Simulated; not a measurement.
### TePb (Fm-3m): phonons at finite temperature

Symmetry: Fm-3m, No. 225, cubic system. Conventional cell: a = 6.569 Å, b = 6.569 Å, c = 6.569 Å, α = 90.00°, β = 90.00°, γ = 90.00°. Nearest to Te lie 6 Pb at 3.28 Å. Pb has 6 Te at 3.28 Å nearest. Farther neighbours and most contacts between anions are not listed.

```xyz
2
Lattice="0.0000 3.2847 3.2847 3.2847 0.0000 3.2847 3.2847 3.2847 0.0000" Properties=species:S:1:pos:R:3 pbc="T T T"
Te    3.2847    3.2847    3.2847
Pb    0.0000    0.0000    0.0000
```

```yaml
method: DFT PBE, scalar-relativistic, plane waves, PAW; PAW set soft_1
program: unnamed code
settings_of_one_run: cutoff 420 eV, 4×4×4 k-mesh, fixed occupations, search for lower states off, temperatures (50, 200, 400, 800) K, max frames 96, frequency error target 3 cm⁻¹ or %, atoms in the supercell 16, 2×2×2 supercell, PAW set soft 1
cost: 5 runs, 12 min in all on 8 threads of Arm Neoverse V1, shared host (the runs of this entry)
notes: The program’s warnings: phonon interpolation lacks dipole term and vibrations at or below zero. The pressure column includes 0.0041 GPa of the lattice at rest on the supercell’s coarser k-mesh; in the Gaussian the ions’ motion adds +1.45 GPa at 800 K, from the supercell’s own modes alone. The cell is held fixed, the 16-atom supercell samples only its own wavevectors, and LO–TO splitting and linewidths are not included; the verdicts are statistical. The program marks its path-integral figures as doubtful at some temperatures.
50_k: stable; softest mode 16.5 cm⁻¹ (harmonic -43.2); pressure 0.270 GPa
200_k: stable; softest mode 21.7 cm⁻¹ (harmonic -43.2); pressure 0.512 GPa
400_k: stable; softest mode 23.1 cm⁻¹ (harmonic -43.2); pressure 0.827 GPa
800_k: stable; softest mode 24.6 cm⁻¹ (harmonic -43.2); pressure 1.45 GPa
```

At fixed cell TePb is judged stable at 50 K, stable at 200 K, stable at 400 K and stable at 800 K. The harmonic crystal is unstable (lowest mode 43i cm⁻¹). Thermal and zero-point motion stabilise it at 50, 200, 400 and 800 K.

[Logs are printed without paths, hosts, clocks, repeated set-up lines and the standing remarks that a program may print on its own settings, such as how far it seeks lower states.]

[Hosts, paths, dates, database ids (printed as entryN), source tags and the programs' standing remarks are cut or masked in the printed files.]

[A step with changed settings may run another functional than the one named; its input shows which.]
